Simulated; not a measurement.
# The vacancy V_O (site 1) in ZrO2 (Pca2_1) at charge +1

One charge state (+1) of a vacancy in ZrO2 (Pca2_1), run in a cell of 144 host atoms with 1 O taken out.

Main program and level: unnamed code; plane-wave PAW DFT, PBEsol and PBE0; relaxation and single points of a defect supercell at fixed charge in a uniform background.

## (1) Set-up

The cell holds 143 atoms: 48 Zr and 95 O. Its edges and angles: a = 10.513 Å, b = 11.386 Å, c = 15.211 Å, α = 90.0°, β = 90.0°, γ = 62.5°. It derives from ZrO2 (space group Pca2_1). Nearest the centre at fractional (0.451, 0.465, 0.536): Zr28 at 2.03 Å, Zr26 at 2.15 Å, Zr102 at 2.15 Å, O104 at 2.53 Å, O108 at 2.72 Å, O36 at 2.72 Å, O110 at 2.81 Å, O41 at 2.82 Å. The cell carries charge +1.

Screening for the image-charge correction: ε∞ = (5.42, 5.73, 5.43), ε0 = (22.57, 28.82, 27.19), computed on the host (DFPT, PBEsol).

The cell's shortest repeat is 10.5 Å.

The total moment is held at 1 μB.

## (2) Geometry, PBEsol

Each atom starts 0.05 Å or so off its site in a random direction. Forces are taken at the zone centre alone. The cell holds 1 electron fewer than the neutral one, with a uniform background that keeps it neutral on the whole. The electron count is odd, so at least one spin is unpaired; this run locks the moment at 1 μB.

qp1_M1.relax/input.yaml

```yaml
crystal:
  lattice:
    - [5.25657752, 0.0, 0.0]
    - [5.25657752, 10.10017554, 0.0]
    - [0.0, 0.0, 5.07048323]
  atoms:
    - { symbol: Zr, position: [0.164979, 0.866385, 0.747311] }
    - { symbol: Zr, position: [0.664979, 0.366385, 0.747311] }
    - { symbol: Zr, position: [0.39775, 0.133615, 0.747311] }
    - { symbol: Zr, position: [0.89775, 0.633615, 0.747311] }
    - { symbol: Zr, position: [0.335021, 0.633615, 0.247311] }
    - { symbol: Zr, position: [0.835021, 0.133615, 0.247311] }
    - { symbol: Zr, position: [0.10225, 0.366385, 0.247311] }
    - { symbol: Zr, position: [0.60225, 0.866385, 0.247311] }
    - { symbol: O, position: [0.001185, 0.230892, 0.500001] }
    - { symbol: O, position: [0.501185, 0.730892, 0.500001] }
    - { symbol: O, position: [0.402222, 0.964963, 0.608688] }
    - { symbol: O, position: [0.902222, 0.464963, 0.608688] }
    - { symbol: O, position: [0.332149, 0.535037, 0.608688] }
    - { symbol: O, position: [0.832149, 0.035037, 0.608688] }
    - { symbol: O, position: [0.462969, 0.269108, 0.500001] }
    - { symbol: O, position: [0.962969, 0.769108, 0.500001] }
    - { symbol: O, position: [0.167851, 0.964963, 0.108688] }
    - { symbol: O, position: [0.667851, 0.464963, 0.108688] }
    - { symbol: O, position: [0.498815, 0.269108, 1.0e-06] }
    - { symbol: O, position: [0.998815, 0.769108, 1.0e-06] }
    - { symbol: O, position: [0.097778, 0.535037, 0.108688] }
    - { symbol: O, position: [0.597778, 0.035037, 0.108688] }
    - { symbol: O, position: [0.037031, 0.230892, 1.0e-06] }
    - { symbol: O, position: [0.537031, 0.730892, 1.0e-06] }
  supercell: [2, 1, 3]
  defects: [{ vacancy: 35 }]
total_charge: 1
basis:
  ecutwfc: 420
  xc_grid: 2
hamiltonian:
  xc: pbesol
kpoints:
  mp_grid: { grid: [1, 1, 1] }
magnetization:
  spin_polarized: true
  initial_magnetization: 1
  spin_locking: { lock_magnetization: hard }
scf:
  occupations: { method: fixed }
  max_iter: 60
output:
  forces: true
  charged_corrections:
    epsilon: [5.42, 5.73, 5.43]
    static_epsilon: [22.57, 28.82, 27.19]
    defect_position: [0.449356, 0.46632, 0.53537]
relax:
  f_tol: 0.02
  max_steps: 60
  random_displacement: { amplitude: 0.05, seed: 8598 }
checkpoint:
  write: "../qp1_M1.relax.run"
  compress: false
  write_wavefunctions: true
  write_every: 100000
```

Run with:

```
dft run input.yaml --threads 32 --pin off --max-ram 131891MiB --backend cuda --events-out ev --progress --plain --runs-dir out
```

Numbers of over 12 decimals in the logs are rounded to 6 here.

The log of the run:

```text
[... repeated set-up lines and file paths are left out, and long positions are rounded to six places ...]
Engine: dft, aarch64-unknown-linux-gnu
Pseudopotentials: kind: paw
Pseudopotential: Zr, paw, valence charge 12, recommended cutoff 420 eV (normal), Zr.paw
Pseudopotential: O, paw, valence charge 6, recommended cutoff 420 eV (normal), O.paw
Functional definition: PBEsol
  exchange = pbesol_x
  correlation = pbesol_c
[...]
Crystal: 143 atoms, lattice volume = 1615.223 Å³
Basis set: ecut = 420 eV, 31607 PW (Γ), exchange–correlation on 144×160×216 points (8 copies of the dense FFT grid, shifted against one another)
Bands: 716, of which v1, the nominal top of the filled ones, is band 573 counted from 1 (572 counted from 0)
Symmetry: 1 space group operations
k-points: 1
Non-local potential: Zr, projectors of the file, l = 0: 3, l = 1: 2, l = 2: 2, l = 3: 2
Non-local potential: O, projectors of the file, l = 0: 2, l = 1: 2, l = 2: 1
PAW form: soft (Blöchl's): semilocal exchange-correlation on the pseudo side does not see the compensation charge
PAW frozen core: Zr, regenerated for the run's functional, and the local potential with it (the file was generated under x = pbe(κ = 0.804, μ = 0.219515), c = pbe(β = 0.066725))
PAW frozen core: O, regenerated for the run's functional, and the local potential with it (the file was generated under x = pbe(κ = 0.804, μ = 0.219515), c = pbe(β = 0.066725))
PAW one-centre angular grid: Zr, 590 points (default); XC on 64 Gauss nodes
PAW one-centre angular grid: O, 110 points (default); XC on 64 Gauss nodes
Initial density: superposition of atomic densities (chi_scale 0.1, normalization cell, long waves kept (reshape's long-wave potential 0.35 eV rms))
Starting moments: Σ|m| = 1 μB on 143 of 143 sites
Initial wavefunctions: pseudopotential atomic-orbital guess
[...]
Functional: x = pbesol(κ = 0.804, μ = 0.123457), c = pbesol(β = 0.046)
SCF iter   1: F=—  HF=-251725.278247 eV  |Δ(HF+E_count)|=         —  Δρ=2.70e-2 (↑2.67e-2 ↓2.70e-2)  dr2=3.93e1  dr2_m=6.41e-2  M=1.000 μB ∫|m|=1.070 μB  Hψ=4350
preconditioner: auto → Resta (q_TF=auto, 2.576 Å⁻¹)  ε∞=4.2  [insulator: Δε(μ)=1.125 eV  Ē_g=16.729 eV  n_scr=480 (ndim 8)  ℏωp=29.9 eV  f_vac=0.000  ε∞_Penn≈4.2]
spin=Collinear: Resta preconditioning applied to the charge; magnetization (m = ρ↑ − ρ↓) channel mixes plain (no charge-response kernel on spin).
SCF iter   2: F=—  HF=-251722.248294 eV  |Δ(HF+E_count)|=    3.03e0  Δρ=1.99e-2 (↑1.98e-2 ↓1.99e-2)  dr2=2.00e1  dr2_m=3.55e-2  M=1.000 μB ∫|m|=1.060 μB  Hψ=1533
[...]
SCF iter  10: F=-251720.366576 eV  HF=-251720.366576 eV  |Δ(HF+E_count)|=   1.47e-6  Δρ=2.75e-6 (↑2.74e-6 ↓2.75e-6)  dr2=4.24e-7  dr2_m=1.54e-9  M=1.000 μB ∫|m|=1.042 μB  Hψ=3152
SCF 1 converged in 10 iterations: F = -251720.366576 eV  dr2 = 4.24e-7
  greatest PAW one-centre occupation: 0.996 electrons in one spin orbital (limit 2), on the Zr atom at site 25 (counted from 0), in its partial waves of l = 0
relax step   1: F+E_penalty+E_count = -251720.36657636 eV  Δ(F+E_penalty+E_count) = +0.000e0 eV  max|allowed force component| = 2.271e0 eV/Å  Δτ_max = 0.0000 Å  (10 SCF iters, dr2 threshold 1.00e-5 eV, accepted)
[... the SCF cycles and remarks between the steps are left out from here to the last step ...]
relax step   2: F+E_penalty+E_count = -251723.21517548 eV  Δ(F+E_penalty+E_count) = -2.849e0 eV  max|allowed force component| = 9.956e-1 eV/Å  Δτ_max = 0.1957 Å  (7 SCF iters, dr2 threshold 1.00e-4 eV, accepted)
relax step   3: F+E_penalty+E_count = -251724.00389025 eV  Δ(F+E_penalty+E_count) = -7.887e-1 eV  max|allowed force component| = 8.000e-2 eV/Å  Δτ_max = 0.0667 Å  (6 SCF iters, dr2 threshold 6.20e-5 eV, accepted)
relax step   4: F+E_penalty+E_count = -251724.01437537 eV  Δ(F+E_penalty+E_count) = -1.049e-2 eV  max|allowed force component| = 5.011e-2 eV/Å  Δτ_max = 0.0192 Å  (8 SCF iters, accepted)
[...]
SCF iter   1: F=—  HF=-251724.011155 eV  |Δ(HF+E_count)|=         —  Δρ=1.04e-4 (↑1.04e-4 ↓1.04e-4)  dr2=7.89e-4  dr2_m=2.61e-6  M=1.000 μB ∫|m|=1.039 μB  Hψ=2716
[...]
SCF iter   2: F=—  HF=-251724.011059 eV  |Δ(HF+E_count)|=   9.59e-5  Δρ=7.26e-5 (↑7.24e-5 ↓7.26e-5)  dr2=3.28e-4  dr2_m=1.43e-6  M=1.000 μB ∫|m|=1.039 μB  Hψ=1528
SCF iter   3: F=—  HF=-251724.010999 eV  |Δ(HF+E_count)|=   6.01e-5  Δρ=2.02e-5 (↑2.02e-5 ↓2.01e-5)  dr2=1.89e-5  dr2_m=6.84e-8  M=1.000 μB ∫|m|=1.039 μB  Hψ=2217
SCF iter   4: F=—  HF=-251724.015354 eV  |Δ(HF+E_count)|=   4.36e-3  Δρ=7.12e-6 (↑7.12e-6 ↓6.91e-6)  dr2=2.63e-6  dr2_m=7.79e-9  M=1.000 μB ∫|m|=1.039 μB  Hψ=1921
SCF iter   5: F=—  HF=-251724.015354 eV  |Δ(HF+E_count)|=   8.08e-8  Δρ=1.69e-6 (↑1.63e-6 ↓1.69e-6)  dr2=1.77e-7  dr2_m=5.68e-10  M=1.000 μB ∫|m|=1.039 μB  Hψ=1711
SCF iter   6: F=-251724.015354 eV  HF=-251724.015354 eV  |Δ(HF+E_count)|=   4.26e-8  Δρ=8.92e-7 (↑8.64e-7 ↓8.92e-7)  dr2=3.90e-8  dr2_m=2.53e-10  M=1.000 μB ∫|m|=1.039 μB  Hψ=3731
SCF 5 converged in 6 iterations: F = -251724.015354 eV  dr2 = 3.90e-8
relax step   5: F+E_penalty+E_count = -251724.01535403 eV  Δ(F+E_penalty+E_count) = -9.787e-4 eV  max|allowed force component| = 1.707e-2 eV/Å  Δτ_max = 0.0040 Å  (6 SCF iters, accepted)
[...]
NSCF: frozen V_eff on 1 k-points
the band table was solved once a step of the walk had ended and its energy, with any forces and stress, was formed, with the checks that follow a solve (6330 applications of the Hamiltonian). They found nothing against the state; [...]
SCF converged after 6 iterations
Stability checked in part: among states of this total moment the steps that led to this state did not find it unstable. No probe was made; neither looks for a lower state of another moment (fixed_total_moment; see scf.lower_state_search)
Magnetization: 1.0000 μB (573.0000 up, 572.0000 down)
Absolute magnetization: 1.0437 μB (∫|ρ↑−ρ↓|, with the PAW one-centre terms)
Spin contamination: 0.0019 ħ² per cell (⟨S²⟩ above its minimum at these occupations)
Per-site moments (μB) at R_I (Å): [(0.000101282, 0.839332), (0.0022589, 0.837975), (7.79398732040313e-5, 0.839030), [... 6 left out ...]
Free energy (F): -251724.015354 eV
Harris-Foulkes:  -251724.015354 eV  (|F-HF|=1.20e-8)
Internal energy: -251724.015354 eV  (E = F + TS)
E sigma→0 (E₀):  -251724.015354 eV
Fermi energy:    13.579486 (↑ 13.579486, ↓ 11.147676) eV
--- Per-component energies (eV) ---
  E_band       = -3654.334049
  E_kinetic    = 32757.659016
  E_local      = -56835.265613  (includes V_loc(G=0)·N_el)
  E_nonlocal   = 8290.654291
  E_hartree    = 18754.512094
  E_xc         = -14725.079092
  E_vxc        = -18152.286561  (∫ρ·V_xc dr)
  E_paw        = -153618.105654  (= ΣΔE_a)
  E_vpaw       = -7224.354127  (= ΣTr[D̂ρ^β])
  E_aug_tail   = 0.235639  (compensation charges beyond the density's cutoff)
  E_ewald      = -86359.932968
  E_core_change = 11.306932  (= ΣΔE_core)
  E_smearing   = -0.000000  (= −TS)
  E_closure    = 0.000000  (closes the sum)
  E_deformation_potential = 21.153142  (in the stress; not in F)
  Σ components = -251724.015354   (vs F -251724.015354, Δ=0.00e0)
--- Forces (eV/Å), atoms counted from 1 ---
  atom   1  Zr     0.00039499     0.00244220    -0.01262066
  atom   2  Zr     0.00051887     0.00148404    -0.01077988
  [... 4 atoms left out ...]
  [... 137 more lines of this table ...]
  max |Σ_I F_I| component: 3.85e-5 eV/Å
--- Charged-cell corrections in eV (Makov–Payne, q = +1.000 e, ε = [22.570, 28.820, 27.190]) ---
  F (periodic)     = -251724.015354  (uncorrected; the corrections below are reported, never added to it)
  E_corr1          = +0.064290  (monopole, q²α_M/2ε̄L, of the cell on which ε is isotropic)
  F Makov-Payne    = -251723.951064  (F + E_corr1; no measured alignment; for a localised charge, not one spread in a band: unchecked)
  no potential alignment in this run, which stands beside a crystal: run the host's input off dft write-host-input, and read the two finished runs by dft place-levels (neither reads a slab, a wire or a sheet, whose cell leaves a vacuum)
--- Band table (eV) ---
  k-point 0 ↑: bands = ["-36.4353", "-36.3019", "-36.2902", "-36.2834", "-36.2751", "-36.2702", "-36.2664", "-36.2484", "-36.2460", [... rest cut ...]
  k-point 0 ↓: bands = ["-36.3635", "-36.2969", "-36.2879", "-36.2816", "-36.2726", "-36.2686", "-36.2643", "-36.2437", "-36.2420", [... rest cut ...]
--- Relaxed structure (5 steps of the walk, 5 accepted, 0 SCFs on fresh bases) ---
  F+E_penalty+E_count = -251724.01535403 eV   max|allowed force component| = 1.707e-2 eV/Å
  atoms:
    - { symbol: Zr, position: [0.083341, 0.865246, 0.248480] }
    - { symbol: Zr, position: [0.332974, 0.365378, 0.248409] }
    [... 4 atoms left out ...]
  [... 137 more lines of this table ...]
```

The job ended after 8 s (1 × NVIDIA GB200 with 32 threads of Arm Neoverse V2, shared host; peak memory 2.7 GiB).

Step by step:

```csv
step,energy less that of the first step (eV),largest force component (eV/Å)
1,0.0000,2.2712
2,-2.8486,0.9956
3,-3.6373,0.0800
4,-3.6478,0.0501
5,-3.6488,0.0171
```

The atoms that moved most (Å, from the sites as typed, ahead of the random displacement, the mean shift of all atoms taken out):

```csv
atom,dx,dy,dz,length
O104,0.002,0.172,-0.002,0.172
Zr28,0.049,0.109,0.041,0.126
O108,-0.116,-0.038,-0.030,0.125
Zr26,-0.098,-0.035,0.060,0.120
Zr102,0.040,-0.048,-0.096,0.115
O34,0.048,-0.058,0.019,0.078
O36,0.066,-0.013,-0.005,0.068
O65,0.021,0.026,-0.057,0.066
```

The largest force component ends at 0.0171 eV/Å, within the tolerance of 0.02 eV/Å. The energy fell by 3.65 eV, counted from the randomly displaced start.

The atoms nearest to the centre after the run:

```csv
atom,distance (Å)
Zr28,2.158
Zr26,2.258
Zr102,2.274
O104,2.371
O108,2.603
O36,2.651
O65,2.750
O34,2.761
O110,2.793
O41,2.795
```

## (3) Levels and charges at this geometry

The energy is taken again at one point at (¼, ¼, ¼), on the same structure. This run also reports how far each state near the gap is spread, and the spin density at the nuclei.

The sampling is now one point at (¼, ¼, ¼).

qp1_M1.semi/input.yaml

```yaml
crystal:
  checkpoint: "../qp1_M1.relax.run"
  host: checkpoint
total_charge: 1
basis:
  ecutwfc: 420
  xc_grid: 2
hamiltonian:
  xc: pbesol
kpoints:
  mp_grid: { grid: [1, 1, 1], shift: [0.25, 0.25, 0.25] }
magnetization:
  spin_polarized: true
  initial_magnetization: 1
  spin_locking: { lock_magnetization: hard }
scf:
  occupations: { method: fixed }
  max_iter: 60
output:
  forces: true
  charged_corrections:
    epsilon: [5.42, 5.73, 5.43]
    static_epsilon: [22.57, 28.82, 27.19]
    defect_position: [0.449356, 0.46632, 0.53537]
  eigenvalues: true
  eigenstates: { localisation: true }
  efg: {}
checkpoint:
  read: "../qp1_M1.relax.run"
  write: "../qp1_M1.semi.run"
  compress: false
  write_wavefunctions: false
  write_every: 100000
```

The log of the run:

```text
[...]
crystal.checkpoint: the structure is that of <dir>, a `relax` run, at its step 5: its result, under pbesol at a charge of 1 e; 143 atoms read, 0 with a starting moment; crystal.structure_sha256 for this input is
Zr: output.efg is read without spin–orbit coupling, which moves field gradients at and beside such atoms by some per cent and up to a factor of two; PAW files take it under magnetization.noncollinear and magnetization.spin_orbit
[...]
device memory: the entry about to start is reckoned to put 13.8 GiB on a device that reports 182.5 GiB free
GPU FFT provider: cuFFT
GPU libraries: cuBLAS 13.8.1, cuFFT 12.4.0, cuSOLVER 12.3.2
GPU matrix products: emulated (plane waves: as basis.precision tells), large ones in fixed point in workspaces of 1.00 GiB
Crystal: 143 atoms, lattice volume = 1615.223 Å³
Basis set: ecut = 420 eV, 31607 PW (Γ), exchange–correlation on 144×160×216 points (8 copies of the dense FFT grid, shifted against one another)
Bands: 716, of which v1, the nominal top of the filled ones, is band 573 counted from 1 (572 counted from 0)
Symmetry: 1 space group operations
[...]
k-points: 1
[...]
Stability of the state it starts from, as read at its close in the collinear treatment: not read negative (Ritz values of 1 − χ₀K, real part plus size of imaginary part, from 1.1 to 2.0, by its mixing steps under no symmetry); [...]
Starting moments: Σ|m| = 1 μB on 143 of 143 sites; this step starts from the density that it was given
[...]
GPU buffer pool allocated for 622080 grid points (all kernels)
GPU transforms: local potential and band sums: pruned to the plane-wave sphere, on 72×80×108
[...]
iter 1 solved again at ethr=8.96e-8 eV; its pass at ethr=3.10e-3 eV (dr2=1.03e-3 eV) is discarded
[...]
SCF iter   7: F=-251724.195427 eV  HF=-251724.195427 eV  |Δ(HF+E_count)|=   1.43e-8  Δρ=2.35e-7 (↑2.23e-7 ↓2.35e-7)  dr2=2.63e-9  dr2_m=1.56e-10  M=1.000 μB ∫|m|=1.034 μB  Hψ=2586
SCF 1 converged in 7 iterations: F = -251724.195427 eV  dr2 = 2.63e-9
[...]
SCF converged after 7 iterations
[...]
Magnetization: 1.0000 μB (573.0000 up, 572.0000 down)
Absolute magnetization: 1.0384 μB (∫|ρ↑−ρ↓|, with the PAW one-centre terms)
[...]
Per-site moments (μB) at R_I (Å): [(9.055301801526732e-5, 0.839332), (0.00218013, 0.837975), (8.800328375009096e-5, 0.839030), [... 6 left out ...]
Free energy (F): -251724.195427 eV
[...]
Internal energy: -251724.195427 eV  (E = F + TS)
E sigma→0 (E₀):  -251724.195427 eV
Fermi energy:    13.602520 (↑ 13.602520, ↓ 11.047055) eV
[...]
--- Forces (eV/Å), atoms counted from 1 ---
  atom   1  Zr     0.00641400     0.00295292    -0.01953732
  atom   2  Zr     0.00971031    -0.00008494    -0.01560056
  [... 4 atoms left out ...]
  [... 137 more lines of this table ...]
  max |Σ_I F_I| component: 2.70e-5 eV/Å
--- PAW observables at the nuclei: V_zz in 10²¹ V/m², potentials from the cell's mean, atoms counted from 1 ---
  [...]
F Makov-Payne    = n/a  (the rows are of the electrons' constant alone; dft place-levels tells what screens the charge)
[...]
--- Band table (eV) ---
[...]
```

Elapsed: 8.4 s, on 1 × NVIDIA GB200 with 32 threads; peak memory 2.6 GiB; 2.2 min of CPU time.

Reading the cycles: dr2 is the Hartree energy of the density residual (eV), the measure of convergence; HF is the Harris–Foulkes estimate of the energy, which meets the free energy F at convergence.

Under PBEsol at one point at (¼, ¼, ¼) the largest force component on this structure is 0.03 eV/Å.

States next to the filling edge at the first k-point, on the run's own zero (eigenstates.tsv). The participation number counts the atoms that a state is spread over, of 143; bands count from 0.

```csv
spin,band,energy (eV),occupation,participation,largest share on,share
down,566,10.879,1.00,57.5,O44,0.04
down,567,10.902,1.00,49.8,O60,0.04
down,568,10.918,1.00,49.3,O59,0.05
down,569,10.938,1.00,55.7,O11,0.04
down,570,11.020,1.00,46.9,O92,0.05
down,571,11.047,1.00,53.1,O93,0.04
down,572,14.505,0.00,13.4,Zr28,0.16
down,573,15.037,0.00,68.9,Zr97,0.04
down,574,15.056,0.00,73.4,Zr102,0.03
down,575,15.094,0.00,68.1,Zr25,0.04
down,576,15.122,0.00,65.9,Zr28,0.04
up,567,10.901,1.00,49.4,O60,0.04
up,568,10.917,1.00,48.7,O59,0.05
up,569,10.936,1.00,54.8,O11,0.04
up,570,11.018,1.00,45.4,O92,0.05
up,571,11.046,1.00,51.0,O93,0.05
up,572,13.602,1.00,10.2,Zr28,0.21
up,573,14.972,0.00,36.5,Zr28,0.09
up,574,15.037,0.00,68.8,Zr25,0.05
up,575,15.069,0.00,45.5,Zr28,0.10
up,576,15.108,0.00,62.5,Zr28,0.05
up,577,15.130,0.00,73.8,Zr28,0.04
```

Under PBEsol at one point at (¼, ¼, ¼), the highest filled state is spin up, spread over 10 of 143 atoms, and the lowest empty one, 0.90 eV above it, is spin down, spread over 13 of 143 atoms.

The largest moments in the atoms' spheres: Zr28 0.06, Zr102 0.05, Zr26 0.04, O65 0.02, O104 0.02, O108 0.01 μB.

Isotropic hyperfine couplings from the contact spin densities (Fermi contact term with core polarisation, no dipolar part), the largest:

```csv
atom,isotope,distance from the centre (Å),contact spin density (e/Å³),A (MHz)
Zr28,91Zr,2.16,1.75,-108.0
Zr102,91Zr,2.27,0.826,-51.1
Zr26,91Zr,2.26,0.514,-31.8
O67,17O,4.22,0.122,-10.9
Zr30,91Zr,4.34,0.155,-9.6
O66,17O,4.25,0.0777,-7.0
O65,17O,2.75,0.0771,-6.9
O108,17O,2.60,0.0756,-6.8
O114,17O,4.25,0.0683,-6.1
O104,17O,2.37,0.0648,-5.8
```

(Part 1 of 2 ends here.)

[Logs are printed without paths, hosts, clocks, repeated set-up lines and the standing remarks that a program may print on its own settings, such as how far it seeks lower states.]

[Hosts, paths, dates, database ids (printed as entryN), source tags and the programs' standing remarks are cut or masked in the printed files.]

[A defect's name tells the site on which it was built; relaxed atoms can leave that site.]

[For some hosts the program warned that the k-mesh of the response run may be too coarse for force constants and the static dielectric constant; such warnings are not shown here.]
